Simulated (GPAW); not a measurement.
# Core-hole calculation of the O K edge in CoBiO3 (P4mm), part 3 of 4

Aim: the near-edge shape at the O K edge of CoBiO3 (P4mm), and what the core hole does to it.

GPAW 26.7.0; X-ray absorption from dipole matrix elements to empty bands, plane-wave PAW LDA+U.

So far. Step 4 (Spectrum without a core hole, O atom 7): Main maxima below 24 eV (height): 1.2 eV (1.72), 4.0 eV (2.69), 12.6 eV (1.48) and 19.2 eV (1.02). 

## Step 6: Spectrum with FCH, O atom 5

The holes are 5.3 Å apart. In GPAW the data set carries the hole's charge, so charge=0 means a charged cell and charge=-1 a neutral one. The excited electron is left out and a uniform background balances the charge. After the field has converged, empty bands are computed with the density fixed and the dipole matrix elements are summed.

The input, xas.py:

```python
import numpy as np
from ase import Atoms
from ase.parallel import parprint, paropen
from gpaw import GPAW, PW, FermiDirac, Mixer, MixerDif, setup_paths
from gpaw.test import gen
setup_paths.insert(0, '.')
gen('O', name='fch1s', xcname='LDA', corehole=(1, 0, 1), write_xml=True)
from gpaw.mpi import world
world.barrier()

atoms = Atoms('Bi2Co2O6',
    cell=[[-3.72444395, -3.72444395, 0],
     [-3.72444395, 3.72444395, 0],
     [0, -3.72444395, -4.02083227]],
    scaled_positions=[[0.02547767, 0.97452233, 0.94904467],
     [0.52547766, 0.47452233, 0.94904467],
     [0.81140328, 0.68859672, 0.37719344],
     [0.31140328, 0.18859672, 0.37719344],
     [0.09804243, 0.90195757, 0.30391513],
     [0.59804243, 0.40195757, 0.30391513],
     [0.58128616, 0.91871384, 0.83742769],
     [0.08128616, 0.41871384, 0.83742769],
     [0.09804243, 0.40195757, 0.30391513],
     [0.59804243, 0.90195757, 0.30391513]],
    magmoms=[0.0, 0.0, 3.0, -3.0, 0.0, 0.0, 0.0, 0.0, 0.0, 0.0],
    pbc=True)
atoms.calc = calc = GPAW(legacy_gpaw=True, mode=PW(500, force_complex_dtype=True), xc='LDA', setups={'Co': ':d,5', 4: 'fch1s'},
    kpts={'size': (3, 3, 3), 'gamma': True}, occupations=FermiDirac(0.02),
    charge=0, mixer=MixerDif(0.05, 8, 50), maxiter=150,
    convergence={'density': 0.0001, 'eigenstates': 1e-6}, txt='scf.txt')
energy = atoms.get_potential_energy() + calc.get_reference_energy()
ef = calc.get_fermi_level()
out = dict(energy=energy, fermi=ef, forces=atoms.get_forces().tolist(), magmoms=atoms.get_magnetic_moments().tolist())
parprint(f'all-electron energy {energy:.4f} eV, Fermi level {ef:.4f} eV')
ev = np.array([[calc.get_eigenvalues(k, s) for k in range(len(calc.get_ibz_k_points()))] for s in range(calc.get_number_of_spins())])
out['homo'], out['lumo'], out['counts'] = ev[ev < ef].max(), ev[ev > ef].min(), sorted(set((ev < ef).sum((0, 2)).tolist()))
out['filled'] = (ev[:, 0] < ef).sum(1).tolist()

from ase.units import Ha
from gpaw.xas import dipole_matrix_elements
nb = int(calc.get_number_of_electrons() / 2) + 79
top, nb = nb, nb + 8 + nb // 12
nscf = calc.fixed_density(kpts={'size': (4, 4, 4), 'gamma': True}, nbands=nb,
    convergence={'bands': top, 'eigenstates': 5e-3}, maxiter=60, txt='nscf.txt')
cell = atoms.cell.array
ops = [cell.T @ U.T @ np.linalg.inv(cell.T) for U in nscf.wfs.kd.symmetry.op_scc]
filled = [42, 42]  # bands filled in the ground state, by spin
E = np.arange(-6, 34, 0.1)
fwhm = np.interp(E, [4, 25], [0.9, 3.5])
Y, X, zero, highest = 0, 0, 1e9, 1e9
for spin in range(nscf.get_number_of_spins()):
    wfs = nscf.wfs
    mine = wfs.bd.get_slice()  # this rank's bands
    A = dipole_matrix_elements(wfs.setups[4])
    eps = np.zeros((wfs.kd.nibzkpts, nb))
    d = np.zeros((3, A.shape[1], wfs.kd.nibzkpts, nb), complex)
    for kpt in wfs.kpt_u:
        if kpt.s == spin and 4 in kpt.P_ani:
            eps[kpt.k, mine] = kpt.eps_n * Ha
            d[:, :, kpt.k, mine] = (kpt.weight * wfs.nspins / 2) ** 0.5 * np.inner(A, kpt.P_ani[4])
    world.sum(eps)
    world.sum(d)
    T = np.einsum('amkn,bmkn->abkn', d, d.conj()).real
    T = sum(np.einsum('ai,ijkn,bj->abkn', R, T, R) for R in ops) / len(ops)
    empty = np.ones_like(eps, bool) & (np.arange(nb) >= filled[spin])
    zero, highest = min(zero, eps[empty].min()), min(highest, eps[:, top - 1].min())
    lines = [(eps, T, empty)] if spin == 0 else lines + [(eps, T, empty)]
for eps, T, empty in lines:
    f = np.einsum('aakn->akn', T).reshape(3, -1)
    x = eps.ravel() - zero
    w = np.interp(x, E, fwhm) / 2.35482
    g = np.exp(-0.5 * ((E[:, None] - x) / w) ** 2) / (w * (2 * np.pi) ** 0.5)
    Y = Y + (f * empty.ravel()) @ g.T
    X = X + (f * ~empty.ravel()) @ g.T
out.update(E=E.round(2).tolist(), xas=Y.tolist(), xes=X.tolist(), zero=zero, valid=highest - zero, nk=len(eps), nb=nb)
for i in range(0, len(E), 10):
    parprint(f'{E[i]:7.2f}', *(f'{v:10.3e}' for v in Y[:, i]))
import json
with paropen('out.json', 'w') as f:
    json.dump(out, f)
```

Started as:

```sh
OMP_NUM_THREADS=1 mpirun -n 4 gpaw python xas.py
```

Numbers of over 12 decimals in the logs are rounded to 6 here.

The program printed:

```text
Input parameters:
  convergence: {density: 0.0001,
                eigenstates: 1e-06}
  kpts: {gamma: True,
         size: (3, 3, 3)}
  maxiter: 150
  mixer: {backend: pulay,
          beta: 0.05,
          method: difference,
          nmaxold: 8,
          weight: 50}
  mode: {ecut: 500.0,
         force_complex_dtype: True,
         name: pw}
  occupations: {fixmagmom: False,
                name: fermi-dirac,
                width: 0.02}
  setups: {4: fch1s,
           Co: :d,5}

Initialize ...

[... PAW data sets ...]

Reference energy: -1256370.010442  # eV

Spin-polarized calculation.
Initial magnetic moment: 0.000000

[... convergence settings ...]
Symmetries present (total): 1
  [... symmetry matrices ...]

27 k-points: 3 x 3 x 3 Monkhorst-Pack grid
14 k-points in the irreducible part of the Brillouin zone
       k-points in crystal coordinates                weights
   0:     0.00000000    0.00000000    0.00000000          1/27
   1:     0.00000000    0.00000000    0.33333333          2/27
   2:     0.00000000    0.33333333   -0.33333333          2/27
   3:     0.00000000    0.33333333    0.00000000          2/27
   4:     0.00000000    0.33333333    0.33333333          2/27
   5:     0.33333333   -0.33333333   -0.33333333          2/27
   6:     0.33333333   -0.33333333    0.00000000          2/27
   7:     0.33333333   -0.33333333    0.33333333          2/27
   8:     0.33333333    0.00000000   -0.33333333          2/27
   9:     0.33333333    0.00000000    0.00000000          2/27
          ...
  13:     0.33333333    0.33333333    0.33333333          2/27

Wave functions: Plane wave expansion
  Cutoff energy: 500.000 eV
  Number of coefficients (min, max): 2815, 2854
  Pulay-stress correction: 0.000000 eV/Ang^3 (de/decut=0.000000)
  Using FFTW library
  Wavefunction extrapolation:
    Improved wavefunction reuse through dual PAW basis

Occupation numbers: Fermi-Dirac:
  width: 0.0200  # eV

Eigensolver
   Davidson(niter=2)

Densities:
  Coarse grid: 28*28*30 grid
  Fine grid: 56*56*60 grid
  Total Charge: 1.000000

Density mixing:
  Method: difference
  Backend: pulay
  Linear mixing parameter: 0.05
  old densities: 8
  Width of damping distribution: 1.1
  Damping of long wavelength oscillations: 50

[... Hamiltonian set-up ...]
Number of atoms: 10
Number of atomic orbitals: 60
Number of bands in calculation: 55
Number of valence electrons: 84
Bands to converge: occupied

... initialized

Initializing position-dependent things.

Density initialized from atomic densities
Creating initial wave functions:
  55 bands from LCAO basis set

               O
          O        O
        Co   O   Co

              Bi
        O        O
            Bi

Atomic positions and initial magnetic moments

Positions:
   0 Bi    -3.724444   -0.000000   -3.815949    ( 0.0000,  0.0000,  0.0000)
   1 Bi    -3.724444   -3.724444   -3.815949    ( 0.0000,  0.0000,  0.0000)
   2 Co    -5.586666   -1.862222   -1.516632    ( 0.0000,  0.0000,  3.0000)
   3 Co    -1.862222   -1.862222   -1.516632    ( 0.0000,  0.0000, -3.0000)
   4 O     -3.724444    1.862222   -1.221992    ( 0.0000,  0.0000,  0.0000)
   5 O     -3.724444   -1.862222   -1.221992    ( 0.0000,  0.0000,  0.0000)
   6 O     -5.586666   -1.862222   -3.367156    ( 0.0000,  0.0000,  0.0000)
   7 O     -1.862222   -1.862222   -3.367156    ( 0.0000,  0.0000,  0.0000)
   8 O     -1.862222    0.000000   -1.221992    ( 0.0000,  0.0000,  0.0000)
   9 O     -5.586666    0.000000   -1.221992    ( 0.0000,  0.0000,  0.0000)

Unit cell:
           periodic     x           y           z      points  spacing
  1. axis:    yes   -3.724444   -3.724444    0.000000    28     0.1574
  2. axis:    yes   -3.724444    3.724444    0.000000    28     0.1574
  3. axis:    yes    0.000000   -3.724444   -4.020832    30     0.1340

  Lengths:   5.267159   5.267159   5.480746
[...]
iter:  18  -103.889509c  -5.08  -3.13    -0.0000
[...]
iter:  23  -103.889410c  -5.90  -3.52    -0.0000
iter:  24  -103.889383c  -5.77  -3.56    +0.0000
iter:  25  -103.889381c  -6.16c -3.72    -0.0000
iter:  26  -103.889401c  -5.75  -3.81    +0.0000
iter:  27  -103.889414c  -5.95  -4.10c   +0.0000
iter:  28  -103.889413c  -6.85c -4.12c   +0.0000

Converged after 28 iterations.

Dipole moment: (-0.006279, 9.492330, -11.919986) |e|*Ang

Total magnetic moment: (0.000000, 0.000000, 0.000000)
Local magnetic moments:
   0 Bi ( 0.000000,  0.000000,  0.004473)
   1 Bi ( 0.000000,  0.000000,  0.004473)
   2 Co ( 0.000000,  0.000000,  3.055327)
   3 Co ( 0.000000,  0.000000, -3.041885)
   4 O  ( 0.000000,  0.000000, -0.161015)
   5 O  ( 0.000000,  0.000000,  0.003930)
   6 O  ( 0.000000,  0.000000,  0.115175)
   7 O  ( 0.000000,  0.000000, -0.102645)
   8 O  ( 0.000000,  0.000000,  0.005081)
   9 O  ( 0.000000,  0.000000,  0.005081)

Energy contributions relative to reference atoms: (reference = -1256370.010442)

Kinetic:        +93.487660
Potential:     -101.575266
External:        +0.000000
XC:             -92.789142
Entropy (-ST):   -0.000000
Local:           -3.012664
SIC:             +0.000000
--------------------------
Free energy:   -103.889413
Extrapolated:  -103.889413

Spin contamination: 4.803851 electrons
Showing only first 2 kpts
                      Up                     Down
 Kpt  Band  Eigenvalues  Occupancy  Eigenvalues  Occupancy
  0    40      7.20396    1.00000      7.21176    1.00000
  0    41      7.33226    1.00000      7.34320    1.00000
  0    42      9.51761    0.00000      9.50140    0.00000
  0    43      9.56801    0.00000      9.54789    0.00000

  1    40      6.91467    1.00000      6.90880    1.00000
  1    41      6.96560    1.00000      6.96830    1.00000
  1    42      9.76180    0.00000      9.71546    0.00000
  1    43      9.89109    0.00000      9.87136    0.00000

Fermi level: 8.04677

Gap: 2.012 eV
Transition (v -> c):
  (s=0, k=6, n=41, [0.33, -0.33, 0.00]) -> (s=1, k=0, n=42, [0.00, 0.00, 0.00])
Direct/indirect transitions are different
Direct gap: 2.158 eV
Transition at: (s=1, k=0, n=41, [0.00, 0.00, 0.00])

Forces in eV/Ang:
  0 Bi   -0.00153    1.56509    0.34267
  1 Bi   -0.00153   -1.56505    0.34268
  2 Co    2.23934   -0.00002   -1.24697
  3 Co   -2.02037   -0.00002   -1.23750
  4 O    -0.15110   -0.00052   -0.21496
  5 O    -0.04143   -0.00020    0.77389
  6 O    -0.08542    0.00027   -0.07462
  7 O     0.06134    0.00027   -0.07225
  8 O    -0.00023   -0.02352    0.69737
  9 O    -0.00024    0.02294    0.69737
Scalar-relativistic atomic LDA calculation for O (Oxygen, Z=8)
Core hole in 1s state (1s occupation: 1.0)
300 radial gridpoints.
|------------------------------------------------|
|------------------------------------------------|
[... the atom generator's iteration count ...]

Energy contributions:
-------------------------
Kinetic:      +54.046737
XC:            -5.876031
Potential:   -102.458324
-------------------------
Total:        -54.287618

state      eigenvalue         ekin         rmax
-----------------------------------------------
1s^1.0 :   -21.731873    30.611423        0.127
2s^2.0 :    -1.594915     4.066245        0.801
2p^4.0 :    -1.067100     3.825706        0.682
-----------------------------------------------
(units: Bohr and Hartree)

Generating PAW setup
Kinetic energy of the core from tauc = 30.636371
Cutoffs:
rc(s)=1.300
rc(p)=1.130
rc(d)=1.170
rc(vbar)=1.300
rc(comp)=1.260
rc(nct)=1.300

Kinetic energy of the core states: 30.611423
Charge: 1.0
Core electrons: 1.0
Valence electrons: 6.0
Pseudo-core charge: 0.000198
Shape function alpha=6.299
Pseudo-electron charge 5.280306
state    eigenvalue         norm
--------------------------------
2s(2) :    -1.594915     1.065643
*s    :    -0.594915
2p(4) :    -1.067100     0.787205
*p    :    -0.067100
*d    :     0.000000
--------------------------------

Diagonalizing with gridspacing h=0.050

state   all-electron     PAW
-------------------------------
2s:      -1.594915    -1.596334
2p:      -1.067100    -1.073375
*d:                   -0.060686
*f:                   -0.013559
-------------------------------
all-electron energy -1256473.8999 eV, Fermi level 8.0468 eV
  -6.00  9.434e-62  2.140e-66  5.955e-61
  -5.00  2.198e-45  4.116e-49  1.402e-44
  -4.00  5.765e-32  9.185e-35  3.603e-31
  -3.00  2.101e-21  2.453e-23  1.066e-20
  -2.00  1.887e-13  8.153e-15  5.285e-13
  -1.00  4.733e-08  3.627e-09  1.099e-07
  -0.00  2.383e-05  3.125e-06  6.256e-05
[...]
31.00  7.022e-05  8.462e-05  1.229e-04
  32.00  7.876e-05  1.074e-04  1.258e-04
  33.00  9.231e-05  1.313e-04  1.284e-04
```

It took 2.4 min on 4 MPI ranks of Intel Xeon Platinum 8488C (Sapphire Rapids), shared host; peak memory 0.55 GiB; 9.7 min of CPU time.

The O K spectrum, O atom 5, full core hole (charged cell) (energy from the lowest empty level; intensity scaled to a mean of 1 over the first 20 eV; polarised curves are means over the symmetry-equivalent atoms):

```
E (eV)  isotropic  ε ⊥ c  ε ∥ c
  -2.0       0.00   0.00   0.00
  -1.4       0.00   0.00   0.00
  -0.8       0.00   0.00   0.01
  -0.2       0.11   0.05   0.23
   0.4       0.53   0.28   1.04
   1.0       0.70   0.67   0.75
   1.6       0.98   1.03   0.88
   2.2       1.89   1.97   1.74
   2.8       2.82   2.87   2.71
   3.4       1.52   1.46   1.65
   4.0       0.68   0.66   0.73
   4.6       0.32   0.28   0.41
   5.2       0.08   0.06   0.11
   5.8       0.01   0.01   0.01
   6.4       0.01   0.01   0.02
   7.0       0.07   0.06   0.09
   7.6       0.24   0.22   0.27
   8.2       0.59   0.60   0.57
   8.8       1.24   1.36   1.01
   9.4       1.91   2.16   1.40
  10.0       2.02   2.29   1.48
  10.6       1.72   1.83   1.52
  11.2       1.62   1.60   1.66
  11.8       1.77   1.85   1.61
  12.4       1.78   2.03   1.28
  13.0       1.47   1.74   0.92
  13.6       1.06   1.23   0.74
  14.2       0.79   0.84   0.70
  14.8       0.66   0.64   0.71
  15.4       0.61   0.57   0.70
  16.0       0.64   0.60   0.71
  16.6       0.73   0.71   0.77
  17.2       0.86   0.86   0.85
  17.8       0.95   0.96   0.91
  18.4       0.96   0.98   0.92
  19.0       0.93   0.95   0.90
  19.6       0.92   0.94   0.87
  20.2       0.91   0.95   0.81
  20.8       0.87   0.94   0.73
  21.4       0.79   0.87   0.63
  22.0       0.68   0.75   0.56
  22.6       0.58   0.61   0.52
  23.2       0.50   0.50   0.51
  23.8       0.46   0.43   0.52
  24.4       0.45   0.40   0.55
  25.0       0.46   0.39   0.59
  25.6       0.48   0.40   0.63
  26.2       0.51   0.42   0.69
  26.8       0.55   0.44   0.77
  27.4       0.60   0.47   0.86
  28.0       0.64   0.49   0.94
  28.6       0.67   0.51   0.99
  29.2       0.68   0.52   1.01
  29.8       0.68   0.53   0.99
  30.4       0.69   0.56   0.97
  31.0       0.72   0.60   0.96
  31.6       0.77   0.67   0.97
```

Main maxima below 24 eV (height): 2.7 eV (2.82), 9.8 eV (2.05), 12.1 eV (1.81) and 18.2 eV (0.96). 

The hole costs E(hole) − E(ground) = 515.53 eV, and the lowest empty level of the hole cell on the spectrum's mesh lies at 9.28 eV, which puts the zero at 524.81 eV.

## Step 7: Spectrum with FCH, O atom 7

The holes are 5.3 Å apart. The excited electron is left out and a uniform background balances the charge. After the field has converged, empty bands are computed with the density fixed and the dipole matrix elements are summed.

Edit xas.py of step 6 so:

```diff
@@ -26,3 +26,3 @@
     pbc=True)
-atoms.calc = calc = GPAW(legacy_gpaw=True, mode=PW(500, force_complex_dtype=True), xc='LDA', setups={'Co': ':d,5', 4: 'fch1s'},
+atoms.calc = calc = GPAW(legacy_gpaw=True, mode=PW(500, force_complex_dtype=True), xc='LDA', setups={'Co': ':d,5', 6: 'fch1s'},
     kpts={'size': (3, 3, 3), 'gamma': True}, occupations=FermiDirac(0.02),
@@ -53,3 +53,3 @@
     mine = wfs.bd.get_slice()  # this rank's bands
-    A = dipole_matrix_elements(wfs.setups[4])
+    A = dipole_matrix_elements(wfs.setups[6])
     eps = np.zeros((wfs.kd.nibzkpts, nb))
@@ -57,5 +57,5 @@
     for kpt in wfs.kpt_u:
-        if kpt.s == spin and 4 in kpt.P_ani:
+        if kpt.s == spin and 6 in kpt.P_ani:
             eps[kpt.k, mine] = kpt.eps_n * Ha
-            d[:, :, kpt.k, mine] = (kpt.weight * wfs.nspins / 2) ** 0.5 * np.inner(A, kpt.P_ani[4])
+            d[:, :, kpt.k, mine] = (kpt.weight * wfs.nspins / 2) ** 0.5 * np.inner(A, kpt.P_ani[6])
     world.sum(eps)
```

The program printed:

```text
Input parameters:
  convergence: {density: 0.0001,
                eigenstates: 1e-06}
  kpts: {gamma: True,
         size: (3, 3, 3)}
  maxiter: 150
  mixer: {backend: pulay,
          beta: 0.05,
          method: difference,
          nmaxold: 8,
          weight: 50}
  mode: {ecut: 500.0,
         force_complex_dtype: True,
         name: pw}
  occupations: {fixmagmom: False,
                name: fermi-dirac,
                width: 0.02}
  setups: {6: fch1s,
           Co: :d,5}

Initialize ...

[... PAW data sets ...]

Reference energy: -1256370.010442  # eV

[...]
[... 130 further cycles ...]
[...]
iter: 149  -104.862251   -3.33  -2.59    -0.0000
iter: 150  -104.903356   -3.94  -2.48    -0.0000

Did not converge!

Here are some tips:

1) Make sure the geometry and spin-state is physically sound.
2) Use less aggressive density mixing.
3) Solve the eigenvalue problem more accurately at each scf-step.
4) Use a smoother distribution function for the occupation numbers.
5) Try adding more empty states.
6) Use enough k-points.
7) Don't let your structure optimization algorithm take too large steps.
8) Solve the Poisson equation more accurately.
9) Better initial guess for the wave functions.

See details here:

Errorcode: 42
```

Wall time 2.2 min (4 MPI ranks); peak memory 0.26 GiB.

The run stopped without converging, so none of its numbers is a property of the system.

The iterations didn't settle within their limit, so this step gives no result.

(Continued in part 4 of 4.)

[Banner, clock and machine lines of the logs are left out without a mark of their own.]

[Logs are printed without paths, hosts, clocks, repeated set-up lines and the standing remarks that a program may print on its own settings, such as how far it seeks lower states.]

[Hosts, paths, dates, database ids (printed as entryN), source tags and the programs' standing remarks are cut or masked in the printed files.]

[Lists of maxima count a maximum above −3 eV only where it reaches 4 % of the highest in the window and stands out from its surroundings by 2 % of it (1.5 % where it reaches 55 %); shoulders and weaker maxima are passed over, and of the rest the first, up to two pre-edge ones and the few strongest are named.]
